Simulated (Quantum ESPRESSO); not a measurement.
# ZnS: the gap against the share of exact exchange, part 3 of 3

Aim: the gap of ZnS for a series of mixing parameters, and the slope.

Quantum ESPRESSO 7.5; DFT PBE, scalar-relativistic, plane waves, PseudoDojo norm-conserving pseudopotentials, table sr-pbe-0.4.1-standard (the session's first sound run).

So far. Step 7 (Hybrid run, α = 0.2): At α = 0.2 the gap is 3.132 eV, +260 meV from α = 0.15.

The database entry behind the starting cell differs from later determinations by our own check (about 0.1 % short), so it need not match the best structure at ambient conditions.

## 8. Hybrid run, α = 0.25

Level of this step: DFT HSE-type hybrid, scalar-relativistic, plane waves, PseudoDojo norm-conserving pseudopotentials, table sr-pbe-0.4.1-standard (Quantum ESPRESSO).

The geometry of step 7 again, with the exact exchange changed.

Contents of scf.in:

```
&control
   calculation = 'scf'
   prefix = 'x'
   outdir = './tmp'
   pseudo_dir = './pseudo'
   tprnfor = .false.
   tstress = .false.
/
&system
   ibrav = 0
   nat = 2
   ntyp = 2
   ecutwfc = 84.0
   input_dft = 'hse'
   occupations = 'fixed'
   nbnd = 15
   nqx1 = 3
   nqx2 = 3
   nqx3 = 3
   ecutfock = 126
   exx_fraction = 0.25
/
&electrons
   conv_thr = 1.0d-08
   mixing_beta = 0.7
   electron_maxstep = 100
/
ATOMIC_SPECIES
 Zn     65.3800  Zn.upf
 S      32.0600  S.upf
CELL_PARAMETERS angstrom
     0.000000000    2.702000000    2.702000000
     2.702000000    0.000000000    2.702000000
     2.702000000    2.702000000    0.000000000
ATOMIC_POSITIONS crystal
 Zn     0.750000000   0.750000000   0.750000000
 S      0.000000000   0.000000000   0.000000000
K_POINTS automatic
 6 6 6 0 0 0
```

Run with:

```
$ OMP_NUM_THREADS=1 mpirun -n 4 pw.x -nk 4 -in scf.in > scf.out
```

The log of the run:

```text
[banner, memory and clock lines left out]
Program PWSCF v.7.5

     IMPORTANT: XC functional enforced from input :
     Exchange-correlation= HSE
                           (   1   4  12   4   0   0   0)
     EXX-fraction              =        0.25
     Any further DFT definition will be discarded
     Please, verify this is what you really want

     EXX fraction changed:   0.25
     Message from routine setup :
     BEWARE: nonlinear core correction is not consistent with hybrid XC
[...]
convergence has been achieved in   2 iterations

     Using ACE for calculation of exact exchange
     ACE projected onto    15 (nbndproj) and applied to    15 (nbnd) bands
     BEWARE: negative dexx:  -0.408E-08

!!   total energy              =    -438.21025295 Ry
     Harris-Foulkes estimate   =    -438.21025295 Ry
     est. exchange err (dexx)  =          4.1E-09 Ry
     - averaged Fock potential =      18.37242827 Ry
     + Fock energy (ACE)       =      -9.18624351 Ry

     EXX self-consistency reached

     XML data file, charge density, pseudopotentials, collected wavefunctions
```

It took 61 s on 4 MPI ranks of Arm Neoverse V1, shared host; peak memory 0.74 GiB; 4.1 min of CPU time.

At α = 0.25 the gap is 3.394 eV, +262 meV from α = 0.2.

## 9. Hybrid run, α = 0.3

Against step 8, at the same geometry, the exact exchange changes.

Changes to scf.in since step 8:

```diff
@@ -20,3 +20,3 @@
    ecutfock = 126
-   exx_fraction = 0.25
+   exx_fraction = 0.3
 /
```

The log of the run:

```text
[banner, memory and clock lines left out]
Program PWSCF v.7.5

     IMPORTANT: XC functional enforced from input :
     Exchange-correlation= HSE
                           (   1   4  12   4   0   0   0)
     EXX-fraction              =        0.25
     Any further DFT definition will be discarded
     Please, verify this is what you really want

     EXX fraction changed:   0.30
     Message from routine setup :
     BEWARE: nonlinear core correction is not consistent with hybrid XC
[...]
convergence has been achieved in   2 iterations

     Using ACE for calculation of exact exchange
     ACE projected onto    15 (nbndproj) and applied to    15 (nbnd) bands
     BEWARE: negative dexx:  -0.610E-11

!!   total energy              =    -437.79897724 Ry
     Harris-Foulkes estimate   =    -437.79897724 Ry
     est. exchange err (dexx)  =          6.1E-12 Ry
     - averaged Fock potential =      22.05882446 Ry
     + Fock energy (ACE)       =     -11.02947601 Ry

     EXX self-consistency reached

     XML data file, charge density, pseudopotentials, collected wavefunctions
```

It took 63 s on 4 MPI ranks; peak memory 0.74 GiB.

At α = 0.3 the gap is 3.658 eV, +264 meV from α = 0.25.

## 10. Hybrid run, α = 0.35

Against step 9, at the same geometry, the exact exchange changes.

Changes to scf.in since step 9:

```diff
@@ -20,3 +20,3 @@
    ecutfock = 126
-   exx_fraction = 0.3
+   exx_fraction = 0.35
 /
```

The log of the run:

```text
[banner, memory and clock lines left out]
Program PWSCF v.7.5

     IMPORTANT: XC functional enforced from input :
     Exchange-correlation= HSE
                           (   1   4  12   4   0   0   0)
     EXX-fraction              =        0.25
     Any further DFT definition will be discarded
     Please, verify this is what you really want

     EXX fraction changed:   0.35
     Message from routine setup :
     BEWARE: nonlinear core correction is not consistent with hybrid XC
[...]
convergence has been achieved in   1 iterations

     Using ACE for calculation of exact exchange
     ACE projected onto    15 (nbndproj) and applied to    15 (nbnd) bands
     BEWARE: negative dexx:  -0.289E-08

!!   total energy              =    -437.38836398 Ry
     Harris-Foulkes estimate   =    -437.38836398 Ry
     est. exchange err (dexx)  =          2.9E-09 Ry
     - averaged Fock potential =      25.74927659 Ry
     + Fock energy (ACE)       =     -12.87468205 Ry

     EXX self-consistency reached

     XML data file, charge density, pseudopotentials, collected wavefunctions
```

Elapsed: 72 s, on 4 MPI ranks; peak memory 0.74 GiB; 4.8 min of CPU time.

At α = 0.35 the gap is 3.926 eV, +268 meV from α = 0.3.

## 11. Hybrid run, α = 0.4

The geometry of step 10 again, with the exact exchange changed.

Changes to scf.in since step 10:

```diff
@@ -20,3 +20,3 @@
    ecutfock = 126
-   exx_fraction = 0.35
+   exx_fraction = 0.4
 /
```

The log of the run:

```text
[banner, memory and clock lines left out]
Program PWSCF v.7.5

     IMPORTANT: XC functional enforced from input :
     Exchange-correlation= HSE
                           (   1   4  12   4   0   0   0)
     EXX-fraction              =        0.25
     Any further DFT definition will be discarded
     Please, verify this is what you really want

     EXX fraction changed:   0.40
     Message from routine setup :
     BEWARE: nonlinear core correction is not consistent with hybrid XC
[...]
convergence has been achieved in   2 iterations

     Using ACE for calculation of exact exchange
     ACE projected onto    15 (nbndproj) and applied to    15 (nbnd) bands
     BEWARE: negative dexx:  -0.633E-08

!!   total energy              =    -436.97840288 Ry
     Harris-Foulkes estimate   =    -436.97840288 Ry
     est. exchange err (dexx)  =          6.3E-09 Ry
     - averaged Fock potential =      29.44310597 Ry
     + Fock energy (ACE)       =     -14.72159859 Ry

     EXX self-consistency reached

     XML data file, charge density, pseudopotentials, collected wavefunctions
```

Wall time 74 s (4 MPI ranks); peak memory 0.74 GiB.

At α = 0.4 the gap is 4.194 eV, +269 meV from α = 0.35.

## 12. Hybrid run, α = 0.45

The geometry of step 11 again, with the exact exchange changed.

Changes to scf.in since step 11:

```diff
@@ -20,3 +20,3 @@
    ecutfock = 126
-   exx_fraction = 0.4
+   exx_fraction = 0.45
 /
```

The log of the run:

```text
[banner, memory and clock lines left out]
Program PWSCF v.7.5

     IMPORTANT: XC functional enforced from input :
     Exchange-correlation= HSE
                           (   1   4  12   4   0   0   0)
     EXX-fraction              =        0.25
     Any further DFT definition will be discarded
     Please, verify this is what you really want

     EXX fraction changed:   0.45
     Message from routine setup :
     BEWARE: nonlinear core correction is not consistent with hybrid XC
[...]
convergence has been achieved in   2 iterations

     Using ACE for calculation of exact exchange
     ACE projected onto    15 (nbndproj) and applied to    15 (nbnd) bands
     BEWARE: negative dexx:  -0.280E-08

!!   total energy              =    -436.56908408 Ry
     Harris-Foulkes estimate   =    -436.56908409 Ry
     est. exchange err (dexx)  =          2.8E-09 Ry
     - averaged Fock potential =      33.14049439 Ry
     + Fock energy (ACE)       =     -16.57032611 Ry

     EXX self-consistency reached

     XML data file, charge density, pseudopotentials, collected wavefunctions
```

Run time: 73 s. Hardware: 4 MPI ranks; peak memory 0.74 GiB.

At α = 0.45 the gap is 4.465 eV, +271 meV from α = 0.4.

## 13. Results

* α = 0.01: gap 2.162 eV
* α = 0.05: gap 2.362 eV
* α = 0.1: gap 2.616 eV
* α = 0.15: gap 2.872 eV
* α = 0.2: gap 3.132 eV
* α = 0.25: gap 3.394 eV
* α = 0.3: gap 3.658 eV
* α = 0.35: gap 3.926 eV
* α = 0.4: gap 4.194 eV
* α = 0.45: gap 4.465 eV

In words: The gap grows almost linearly with the share α of exact exchange: E_g = 2.09 eV + 5.24 eV · α, with a largest miss of 15 meV. The exchange is screened beyond 1/ω with ω = 0.106 per bohr, so only its short-range part is mixed in. The gap is read on the 6×6×6 mesh, with exchange summed on 3×3×3 points; an extremum off the mesh would lower it, and a coarse exchange sum shifts gap and slope. Total energies of these runs are not comparable with the semilocal one. The pseudopotentials and their core corrections were made with PBE.

[Launcher and loader lines and one remark on files are left out of these logs.]

[Logs are printed without paths, hosts, clocks, repeated set-up lines and the standing remarks that a program may print on its own settings, such as how far it seeks lower states.]

[Hosts, paths, dates, database ids (printed as entryN), source tags and the programs' standing remarks are cut or masked in the printed files.]
